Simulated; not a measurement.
# The gap of SiO2 (Cristobalite): a ladder of methods and an error budget

Wanted: the gap of SiO2 (Cristobalite) by functionals, hybrids and G0W0, carried to the basis limit, with what remains uncertain.

Program: an electronic-structure code. Level of theory: density functionals, hybrids, G0W0, plane waves, PAW. Results are calculated unless marked as measured.

The database entry behind the starting cell lists a temperature of 340 K, so it need not match the best structure at ambient conditions.

## (1) The structure

The structure is tetragonal, space group P4_12_12 (No. 92). The conventional cell has a = 4.982 Å, b = 4.982 Å, c = 6.963 Å, α = 90.00°, β = 90.00°, γ = 90.00°. Nearest to Si lie 4 O at 1.60 to 1.61 Å. Nearest to O lie 2 Si at 1.60 to 1.61 Å. Farther neighbours and most contacts between anions are not listed.

The cell and positions come from the Crystallography Open Database and are kept as given unless a step says otherwise.

## (2) PBE bands

The cheap functional maps the bands first; the places of the edges decide which points the dearer methods must see.

This step: DFT, PBE, plane waves, PAW; PAW set soft_1.

Contents of input.yaml:

```yaml
crystal:
  lattice:
    - [4.982, 0.0, 0.0]
    - [0.0, 4.982, 0.0]
    - [0.0, 0.0, 6.963]
  atoms:
    - { symbol: Si, position: [0.29897, 0.29897, 0.0] }
    - { symbol: Si, position: [0.20103, 0.79897, 0.25] }
    - { symbol: Si, position: [0.70103, 0.70103, 0.5] }
    - { symbol: Si, position: [0.79897, 0.20103, 0.75] }
    - { symbol: O, position: [0.23989, 0.10347, 0.17813] }
    - { symbol: O, position: [0.39653, 0.73989, 0.42813] }
    - { symbol: O, position: [0.76011, 0.89653, 0.67813] }
    - { symbol: O, position: [0.60347, 0.26011, 0.92813] }
    - { symbol: O, position: [0.73989, 0.39653, 0.57187] }
    - { symbol: O, position: [0.89653, 0.76011, 0.32187] }
    - { symbol: O, position: [0.26011, 0.60347, 0.07187] }
    - { symbol: O, position: [0.10347, 0.23989, 0.82187] }
kpoints:
  mp_grid: { grid: [6, 6, 4] }
  band_path:
    path:
      - [[0.0, 0.0, 0.0], [0.0, 0.5, 0.0], [0.5, 0.5, 0.0], [0.0, 0.0, 0.0], [0.0, 0.0, 0.5], [0.0, 0.5, 0.5], [0.5, 0.5, 0.5], [0.0, 0.0, 0.5]]
      - [[0.0, 0.5, 0.0], [0.0, 0.5, 0.5]]
      - [[0.5, 0.5, 0.0], [0.5, 0.5, 0.5]]
    npoints: 10
hamiltonian:
  xc: pbe
  pseudopotentials: { kind: paw, paw: { folder: soft_1 } }
scf:
  occupations: { method: fermi_dirac, width: 0.02 }
  n_extra_bands: 8
output:
  eigenvalues: true
  forces: true
  stress: true
  write_density: true
  write_potential: true
  elf: true
  volumetric_format: npy
```

The run is started by

```
$ dft run input.yaml --threads 3 --pin off --max-ram 92160MiB --backend cuda --events-out ev --progress --plain --runs-dir out --devices 1 --max-vram 13GiB
```

Numbers of over 12 decimals in the logs are rounded to 6 here.

What it wrote:

```text
scf.n_extra_bands = 8 over 32 filled bands (N_el = 64.0): the run solves 40 bands
GPUs: using 1 of 1 available (devices: 1).
Engine: dft, x86_64-unknown-linux-gnu
Pseudopotentials: kind: paw
Pseudopotential: Si, paw, valence charge 4, recommended cutoff 420 eV (normal), soft_1/Si.paw
Pseudopotential: O, paw, valence charge 6, recommended cutoff 420 eV (normal), soft_1/O.paw
Functional definition: PBE
  parameter kappa = 0.804
  parameter beta = 0.066725
  exchange = pbe_x(kappa = kappa, mu = beta*pi^2/3)
  correlation = pbe_c(beta = beta)
device memory: the entry about to start is reckoned to put 2.6 GiB on a device that reports 47.5 GiB free (of which the cap on the GPU budget leaves the run 13.0 GiB)
GPU FFT provider: cuFFT
GPU libraries: cuBLAS 13.8.2, cuFFT 12.4.0, cuSOLVER 12.3.4
Crystal: 12 atoms, lattice volume = 172.824 Å³
Basis set: ecut = 420 eV, 3387 PW (Γ), exchange–correlation on 72×72×96 points (8 copies of the dense FFT grid, shifted against one another)
Bands: 40, of which v1, the nominal top of the filled ones, is band 32 counted from 1 (31 counted from 0)
Symmetry: 8 space group operations
Space group: P41212 (ITA 92), of the structure as read, at distance tolerance 5.6e-5 Å
k-points: 30 of 144 (time reversal used)
Non-local potential: Si, projectors of the file, l = 0: 2, l = 1: 2, l = 2: 1
Non-local potential: O, projectors of the file, l = 0: 2, l = 1: 2, l = 2: 1
PAW form: soft (Blöchl's): semilocal exchange-correlation on the pseudo side does not see the compensation charge
PAW one-centre angular grid: Si, 110 points (default); XC on 64 Gauss nodes
PAW one-centre angular grid: O, 110 points (default); XC on 64 Gauss nodes
Initial density: superposition of atomic densities (chi_scale 0.1, normalization cell, long waves kept (reshape's long-wave potential 0.00 eV rms))
Initial wavefunctions: pseudopotential atomic-orbital guess
GPU buffer pool allocated for 62208 grid points (all kernels)
GPU transforms: local potential and band sums: pruned to the plane-wave sphere, on 36×36×48
Functional: x = pbe(κ = 0.804, μ = 0.219515), c = pbe(β = 0.066725)
SCF iter   1: F=—  HF=-7103.493317 eV  |F-HF|=—  |Δ(HF+E_count)|=         —  Δρ=1.28e-1  dr2=2.53e1  ethr=3.10e-3  ⟨swp⟩=8.3  Hψ=6053  notcnv=0
preconditioner: auto → Resta (q_TF=auto, 2.312 Å⁻¹)  ε∞=2.6  [insulator: Δε(μ)=7.424 eV  Ē_g=17.593 eV  σ=0.020 eV  W_gap=1.00  n_scr=36 (ndim 8)  ℏωp=22.6 eV  f_vac=0.116  D(μ)=0.00/eV (n_scr^D=0)  ε∞_Penn≈2.6]
SCF iter   2: F=—  HF=-7096.390107 eV  |F-HF|=—  |Δ(HF+E_count)|=    7.10e0  Δρ=4.19e-2  dr2=1.31e0  ethr=3.10e-3  ⟨swp⟩=4.0  Hψ=3431  notcnv=0  defer=120
SCF iter   3: F=—  HF=-7096.290501 eV  |F-HF|=—  |Δ(HF+E_count)|=   9.96e-2  Δρ=2.06e-2  dr2=4.23e-1  ethr=2.04e-3  ⟨swp⟩=2.5  Hψ=1223  notcnv=0  defer=120
SCF iter   4: F=—  HF=-7096.297643 eV  |F-HF|=—  |Δ(HF+E_count)|=   7.14e-3  Δρ=1.57e-3  dr2=4.35e-3  ethr=6.61e-4  ⟨swp⟩=4.1  Hψ=2617  notcnv=0  defer=120
SCF iter   5: F=—  HF=-7096.303417 eV  |F-HF|=—  |Δ(HF+E_count)|=   5.77e-3  Δρ=3.56e-4  dr2=1.49e-4  ethr=6.80e-6  ⟨swp⟩=3.5  Hψ=2067  notcnv=0  defer=120
SCF iter   6: F=—  HF=-7096.303522 eV  |F-HF|=—  |Δ(HF+E_count)|=   1.06e-4  Δρ=7.94e-5  dr2=8.35e-6  ethr=2.32e-7  ⟨swp⟩=2.1  Hψ=2010  notcnv=0  defer=120
SCF iter   7: F=—  HF=-7096.304145 eV  |F-HF|=—  |Δ(HF+E_count)|=   6.23e-4  Δρ=1.86e-5  dr2=3.54e-7  ethr=1.31e-8  ⟨swp⟩=2.0  Hψ=2084  notcnv=0  defer=120
SCF iter   8: F=-7096.304145 eV  HF=-7096.304145 eV  |F-HF|=1.02e-8  |Δ(HF+E_count)|=   2.16e-7  Δρ=1.77e-6  dr2=5.10e-9  ethr=1.56e-10  ⟨swp⟩=20.2  Hψ=12005  notcnv=0
SCF 1 converged in 8 iterations: F = -7096.304145 eV  dr2 = 5.10e-9
[...]
device memory: the entry about to start is reckoned to put 2.6 GiB on a device that reports 47.3 GiB free (of which the cap on the GPU budget leaves the run 13.0 GiB)
NSCF: frozen V_eff on 93 k-points
SCF converged after 8 iterations
Free energy (F): -7096.304145 eV
Harris-Foulkes:  -7096.304145 eV  (|F-HF|=1.02e-8)
Internal energy: -7096.304145 eV  (E = F + TS)
E sigma→0 (E₀):  -7096.304145 eV
Fermi energy:    4.205397 eV
--- Per-component energies (eV) ---
  E_band       = -359.497300
  E_kinetic    = 1560.302726
  E_local      = -4519.463329  (includes V_loc(G=0)·N_el)
  E_nonlocal   = 508.732411
  E_hartree    = 1694.188389
  E_xc         = -805.090755
  E_vxc        = -930.473155  (∫ρ·V_xc dr)
  E_paw        = -3359.150874  (= ΣΔE_a)
  E_vpaw       = -366.981138  (= ΣTr[D̂ρ^β])
  E_aug_tail   = 0.006701  (compensation charges beyond the density's cutoff)
  E_ewald      = -2175.829413
  E_smearing   = -0.000000  (= −TS)
  E_closure    = -0.000000  (closes the sum)
  Σ components = -7096.304145   (vs F -7096.304145, Δ=0.00e0)
--- Forces (eV/Å), atoms counted from 1 ---
  atom   1  Si     0.09898362     0.09898362     0.00000000
  atom   2  Si    -0.09898362     0.09898362     0.00000000
  atom   3  Si    -0.09898362    -0.09898362     0.00000000
  atom   4  Si     0.09898362    -0.09898362    -0.00000000
  atom   5  O     -0.07992495     0.09800680     0.39669103
  atom   6  O     -0.09800680    -0.07992495     0.39669103
  atom   7  O      0.07992495    -0.09800680     0.39669103
  atom   8  O      0.09800680     0.07992495     0.39669103
  atom   9  O     -0.07992495    -0.09800680    -0.39669103
  atom  10  O     -0.09800680     0.07992495    -0.39669103
  atom  11  O      0.07992495     0.09800680    -0.39669103
  atom  12  O      0.09800680    -0.07992495    -0.39669103
  max |Σ_I F_I| component: 1.39e-17 eV/Å
--- Stress (GPa, compression-positive) ---
        6.166070       0.000000      -0.000000
        0.000000       6.166070      -0.000000
       -0.000000      -0.000000       6.824606
  P = ⅓ Tr σ = 6.3856 GPa (63.856 kbar)
--- Band table (eV; the first three rows and the last of 30) ---
  k-point 0: bands = [... 28 lower, 0.6651, 1.0506, 1.0506, 1.3218, 7.0871, 10.2077, 10.2077, 10.6183, ... 4 higher]
  k-point 1: bands = [... 28 lower, 0.7105, 0.8596, 1.0186, 1.2076, 7.4318, 9.4299, 10.4304, 10.7670, ... 4 higher]
  k-point 2: bands = [... 28 lower, 0.8115, 0.8115, 0.9298, 0.9298, 8.3213, 8.3213, 10.8504, 10.8504, ... 4 higher]
  k-point 29: bands = [... 28 lower, 0.6894, 0.6894, 0.6894, 0.6894, 10.6189, 10.6189, 10.6189, 10.6189, ... 4 higher]
```

Run time: 9.6 s. Hardware: 1 × NVIDIA H100 80GB HBM3 (shared by 6 runs) with 3 threads of AMD EPYC 7R13 (Zen 3), shared host; peak memory 0.98 GiB; 9.1 s of CPU time.

The column dr2 measures how far the density is from self-consistency, as an energy; F and HF (Harris–Foulkes) agree once it is small.

This step gave:

- pressure: 6.386 GPa
- filled bands: 32
- gap: 5.765 eV
- valence top at: Γ
- conduction bottom at: Γ
- least direct gap: 5.765 eV

The gap is direct, at Γ. The pressure of 6 GPa says that this functional would expand the cell; it is kept.

Electronic bands along the path, in eV, zero at the top of the highest nominally filled band:

```tsv
point	band 29	band 30	band 31	band 32	band 33	band 34	band 35	band 36
Γ	-0.66	-0.27	-0.27	0.00	5.77	8.89	8.89	9.30
halfway	-0.72	-0.47	-0.33	-0.18	6.39	9.02	9.07	9.29
X	-0.65	-0.65	-0.47	-0.47	7.81	7.81	9.34	9.34
halfway	-0.65	-0.65	-0.55	-0.55	8.18	8.18	9.16	9.16
M	-0.60	-0.60	-0.55	-0.55	8.78	8.78	8.92	8.92
halfway	-0.86	-0.57	-0.47	-0.29	6.95	8.91	9.19	9.36
Γ	-0.66	-0.27	-0.27	0.00	5.77	8.89	8.89	9.30
halfway	-0.61	-0.46	-0.30	-0.11	6.11	8.11	9.11	9.45
Z	-0.51	-0.51	-0.39	-0.39	7.00	7.00	9.53	9.53
halfway	-0.74	-0.74	-0.25	-0.25	7.42	7.42	9.39	9.39
R	-0.93	-0.93	-0.17	-0.17	8.15	8.15	8.97	8.97
halfway	-0.90	-0.90	-0.29	-0.29	8.55	8.55	9.14	9.14
A	-0.63	-0.63	-0.63	-0.63	9.30	9.30	9.30	9.30
halfway	-0.81	-0.81	-0.28	-0.28	7.83	7.83	9.53	9.53
Z	-0.51	-0.51	-0.39	-0.39	7.00	7.00	9.53	9.53
jump to X	-0.65	-0.65	-0.47	-0.47	7.81	7.81	9.34	9.34
halfway	-0.84	-0.84	-0.27	-0.27	7.95	7.95	9.21	9.21
R	-0.93	-0.93	-0.17	-0.17	8.15	8.15	8.97	8.97
jump to M	-0.60	-0.60	-0.55	-0.55	8.78	8.78	8.92	8.92
halfway	-0.62	-0.62	-0.58	-0.58	8.95	8.95	9.09	9.09
A	-0.63	-0.63	-0.63	-0.63	9.30	9.30	9.30	9.30
```

ELF in the ac plane at fractional y = 0.240, with atoms of Si and O within 0.2 Å of it. It is the smooth field of the valence electrons, not physical close to the nuclei.

Ten even steps from '0' (0.00) to '9' (0.84), each cell a mean:
```
67741499689512
89983488579526
85795268898438
85795136885249
99995002331227
68873000133313
13431001468741
00000002588862
00000003688863
00000002578752
00000000245430
00111000011100
02555300000000
25888630000000
47999741000000
47999730000000
25899621232000
12565225786200
12211269999400
```
Columns run along a (5.0 Å), rows up along c (7.0 Å). Atoms in or near the plane, at fractional coordinates: Si at (0.80, 0.75), O at (0.60, 0.93), O at (0.10, 0.82).

Electrostatic potential energy in the ac plane at fractional y = 0.240, with atoms of Si and O within 0.2 Å of it. With pseudopotentials it is smooth inside the atoms' cores, unlike the true potential.

Ten even steps from '_' (-34 eV) to '@' (9 eV), each cell a mean:
```
%%##==__..__--..____++@@@@@@
**--::--::==++..____==##%%%%
..____==####%%++::::----==**
______==%%@@@@%%##--__..__--
==::--%%@@@@@@@@##::..==..::
##%%@@@@@@@@@@@@##--__..__==
%%@@@@@@@@@@@@@@%%##==--==##
@@@@@@@@@@@@@@@@@@%%####%%%%
@@@@@@@@@@@@@@@@@@@@%%%%@@@@
@@@@@@@@@@@@@@@@@@@@@@@@@@@@
@@@@@@@@@@@@@@@@@@@@@@@@@@@@
@@@@@@@@@@@@@@@@@@@@@@@@@@@@
@@@@@@@@@@@@@@@@@@@@@@@@@@@@
@@@@@@@@@@@@@@@@@@@@@@@@@@@@
@@@@@@##%%@@@@@@@@@@@@@@@@@@
@@@@%%++**%%@@@@@@@@@@@@@@@@
@@%%##++==**##%%@@@@@@@@@@@@
@@%%++..__..++%%@@@@@@@@@@@@
@@##--__::__--++--++@@@@@@@@
```
Columns run along a (5.0 Å; values clipped at the 3rd and 97th percentile), rows up along c (7.0 Å). Atoms in or near the plane, at fractional coordinates: Si at (0.80, 0.75), O at (0.60, 0.93), O at (0.10, 0.82).

## (3) LDA

A second semilocal functional shows how much of the gap hangs on that choice alone.

This step: DFT, LDA, plane waves, PAW; PAW set soft_1.

input.yaml, the sections that differ from step 2:

```yaml
kpoints:
  mp_grid: { grid: [6, 6, 4] }
  band_path:
    path:
      - [0.0, 0.0, 0.0]
      - [0.0, 0.5, 0.0]
      - [0.5, 0.5, 0.0]
      - [0.0, 0.0, 0.5]
      - [0.0, 0.5, 0.5]
      - [0.5, 0.5, 0.5]
    npoints: 1
hamiltonian:
  xc: lda
  pseudopotentials: { kind: paw, paw: { folder: soft_1 }, xc_functional: pbe }
scf:
  occupations: { method: fixed }
  n_extra_bands: 8
# crystal, output: as in step 2
```

What it wrote:

```text
[...]
GPUs: using 1 of 1 available (devices: 1).
[...]
GPU FFT provider: cuFFT
GPU libraries: cuBLAS 13.8.2, cuFFT 12.4.0, cuSOLVER 12.3.4
Crystal: 12 atoms, lattice volume = 172.824 Å³
Basis set: ecut = 420 eV, 3387 PW (Γ)
Bands: 40, of which v1, the nominal top of the filled ones, is band 32 counted from 1 (31 counted from 0)
Symmetry: 8 space group operations
[...]
k-point 0: bands = [... 28 lower, 0.3263, 0.7216, 0.7216, 0.9894, 6.5098, 9.5953, 9.5953, 10.0235, ... 4 higher]
  k-point 1: bands = [... 28 lower, 0.3727, 0.5262, 0.6880, 0.8729, 6.8541, 8.8304, 9.8363, 10.1811, ... 4 higher]
  k-point 2: bands = [... 28 lower, 0.4747, 0.4747, 0.5914, 0.5914, 7.7385, 7.7385, 10.2350, 10.2350, ... 4 higher]
  k-point 29: bands = [... 28 lower, 0.3490, 0.3490, 0.3490, 0.3490, 10.0023, 10.0023, 10.0023, 10.0023, ... 4 higher]
[key lines of the parts left out:]
SCF converged after 8 iterations
Free energy (F): -6890.781833 eV
Fermi energy:    0.989447 eV
P = ⅓ Tr σ = 0.1557 GPa (1.557 kbar)
```

Elapsed: 10 s, on 1 × NVIDIA H100 80GB HBM3 (shared by 6 runs) with 3 threads; peak memory 0.9 GiB.

This step gave:

```
pressure             : 0.1557 GPa
gap                  : 5.520 eV
valence top at       : Γ
conduction bottom at : Γ
least direct gap     : 5.520 eV
```

The gap stands −0.24 eV against PBE.

## (4) r2SCAN

r2SCAN sits between gradient functionals and hybrids in what it does to gaps, at little more than semilocal cost.

This step: DFT, r2SCAN, plane waves, PAW; PAW set soft_1.

Edit input.yaml of step 3 so:

```diff
@@ -30,4 +30,4 @@
 hamiltonian:
-  xc: lda
-  pseudopotentials: { kind: paw, paw: { folder: soft_1 }, xc_functional: pbe }
+  xc: r2scan
+  pseudopotentials: { kind: paw, paw: { folder: soft_1 } }
 scf:
@@ -39,5 +39 @@
   stress: true
-  write_density: true
-  write_potential: true
-  elf: true
-  volumetric_format: npy
```

What it wrote:

```text
[...]
GPUs: using 1 of 1 available (devices: 1).
[...]
GPU FFT provider: cuFFT
GPU libraries: cuBLAS 13.8.2, cuFFT 12.4.0, cuSOLVER 12.3.4
Crystal: 12 atoms, lattice volume = 172.824 Å³
Basis set: ecut = 500 eV, 4373 PW (Γ), exchange–correlation on 160×160×216 points (64 copies of the dense FFT grid, shifted against one another)
[...]
k-point 0: bands = [... 28 lower, 0.1986, 0.5897, 0.5897, 0.8644, 7.2402, 10.5230, 10.5230, 11.0020, ... 4 higher]
  k-point 1: bands = [... 28 lower, 0.2453, 0.3992, 0.5578, 0.7485, 7.5898, 9.6314, 10.8774, 11.2394, ... 4 higher]
  k-point 2: bands = [... 28 lower, 0.3476, 0.3476, 0.4668, 0.4668, 8.4962, 8.4962, 11.2902, 11.2902, ... 4 higher]
  k-point 29: bands = [... 28 lower, 0.2249, 0.2249, 0.2249, 0.2249, 10.8700, 10.8700, 10.8700, 10.8700, ... 4 higher]
[key lines of the parts left out:]
SCF converged after 8 iterations
Free energy (F): -7120.304870 eV
Fermi energy:    0.864442 eV
P = ⅓ Tr σ = 1.7625 GPa (17.625 kbar)
```

Run time: 15 s. Hardware: 1 × NVIDIA H100 80GB HBM3 (shared by 6 runs) with 3 threads; peak memory 1.1 GiB.

Numbers from this step:

* pressure: 1.763 GPa
* gap: 6.376 eV
* valence top at: Γ
* conduction bottom at: Γ
* least direct gap: 6.376 eV

The gap stands +0.61 eV against PBE.

## (5) HSE06

The screened hybrid is the usual rung above semilocal functionals: a quarter of exact exchange, cut off beyond a few ångström.

This step: DFT, HSE06, plane waves, PAW; PAW set soft_1.

Edit input.yaml of step 4 so:

```diff
@@ -19,3 +19,3 @@
 kpoints:
-  mp_grid: { grid: [6, 6, 4] }
+  mp_grid: { grid: [4, 4, 2] }
   band_path:
@@ -30,3 +30,3 @@
 hamiltonian:
-  xc: r2scan
+  xc: hse06
   pseudopotentials: { kind: paw, paw: { folder: soft_1 } }
@@ -37,3 +37 @@
   eigenvalues: true
-  forces: true
-  stress: true
```

What it wrote:

```text
[...]
GPUs: using 1 of 1 available (devices: 1).
[...]
davidson cushion auto → on  (no smearing: the cushion is to keep the highest requested band from converging to the state above it; pin scf.eigensolver.cushion to override)
[...]
GPU FFT provider: cuFFT
GPU libraries: cuBLAS 13.8.2, cuFFT 12.4.0, cuSOLVER 12.3.4
Crystal: 12 atoms, lattice volume = 172.824 Å³
Basis set: ecut = 420 eV, 3387 PW (Γ)
[...]
Fermi energy:    -0.005443 eV
[...]
--- Band table (eV; the first three rows and the last of 12) ---
  k-point 0: bands = [... 28 lower, -0.6919, -0.2942, -0.2942, -0.0054, 7.5338, 10.7753, 10.7753, 11.2742, ... 4 higher]
  k-point 1: bands = [... 28 lower, -0.5432, -0.5432, -0.4221, -0.4221, 8.8006, 8.8006, 11.5117, 11.5117, ... 4 higher]
  k-point 2: bands = [... 28 lower, -0.7642, -0.5066, -0.3554, -0.1956, 8.1722, 10.9241, 10.9321, 11.3325, ... 4 higher]
  k-point 11: bands = [... 28 lower, -0.6722, -0.6722, -0.6722, -0.6722, 11.1751, 11.1751, 11.1751, 11.1751, ... 4 higher]
[key lines of the parts left out:]
Free energy (F): -7097.766410 eV
```

Elapsed: 34 s, on 1 × NVIDIA H100 80GB HBM3 (shared by 6 runs) with 3 threads; peak memory 1.3 GiB; 30 s of CPU time.

Numbers from this step:

```
gap                  : 7.539 eV
valence top at       : Γ
conduction bottom at : Γ
least direct gap     : 7.539 eV
```

The gap stands +1.77 eV against PBE.

## (6) PBE0

PBE0 differs from HSE06 by long-range exchange, so the pair shows what that tail is worth.

This step: DFT, PBE0, plane waves, PAW; PAW set soft_1.

Edit input.yaml of step 5 so:

```diff
@@ -30,3 +30,3 @@
 hamiltonian:
-  xc: hse06
+  xc: pbe0
   pseudopotentials: { kind: paw, paw: { folder: soft_1 } }
@@ -37 +37,5 @@
   eigenvalues: true
+  write_density: true
+  write_potential: true
+  elf: true
+  volumetric_format: npy
```

What it wrote:

```text
[...]
GPUs: using 1 of 1 available (devices: 1).
[...]
GPU FFT provider: cuFFT
GPU libraries: cuBLAS 13.8.2, cuFFT 12.4.0, cuSOLVER 12.3.4
Crystal: 12 atoms, lattice volume = 172.824 Å³
Basis set: ecut = 420 eV, 3387 PW (Γ)
Bands: 40, of which v1, the nominal top of the filled ones, is band 32 counted from 1 (31 counted from 0)
Symmetry: 8 space group operations
[...]
k-points: 12 of 32
[...]
Fermi energy:    -0.409934 eV
[...]
--- Band table (eV; the first three rows and the last of 12) ---
  k-point 0: bands = [... 28 lower, -1.0989, -0.6999, -0.6999, -0.4099, 7.8969, 11.1516, 11.1516, 11.6548, ... 4 higher]
  k-point 1: bands = [... 28 lower, -0.9507, -0.9507, -0.8292, -0.8292, 9.1710, 9.1710, 11.8935, 11.8935, ... 4 higher]
  k-point 2: bands = [... 28 lower, -1.1724, -0.9131, -0.7616, -0.6015, 8.5391, 11.3006, 11.3073, 11.7149, ... 4 higher]
  k-point 11: bands = [... 28 lower, -1.0799, -1.0799, -1.0799, -1.0799, 11.5514, 11.5514, 11.5514, 11.5514, ... 4 higher]
[key lines of the parts left out:]
Free energy (F): -7099.171421 eV
```

It took 27 s on 1 × NVIDIA H100 80GB HBM3 (shared by 6 runs) with 3 threads; peak memory 1.3 GiB; 32 s of CPU time.

Numbers from this step:

```
gap                  : 8.307 eV
valence top at       : Γ
conduction bottom at : Γ
least direct gap     : 8.307 eV
```

The gap stands +2.54 eV against PBE.

[end of part 1 of 3]

[Paths, hosts, dates, memory and timing lines, banners, echoed tables and standing remarks are left out of the program output.]

[Logs are printed without paths, hosts, clocks, repeated set-up lines and the standing remarks that a program may print on its own settings, such as how far it seeks lower states.]

[Runs of the session that timed out or met a known fault of the program may be left out.]

[Cells called generated may have been cut or substituted from an entry of the Crystallography Open Database or the Materials Project.]

[Hosts, paths, dates, database ids (printed as entryN), source tags and the programs' standing remarks are cut or masked in the printed files.]
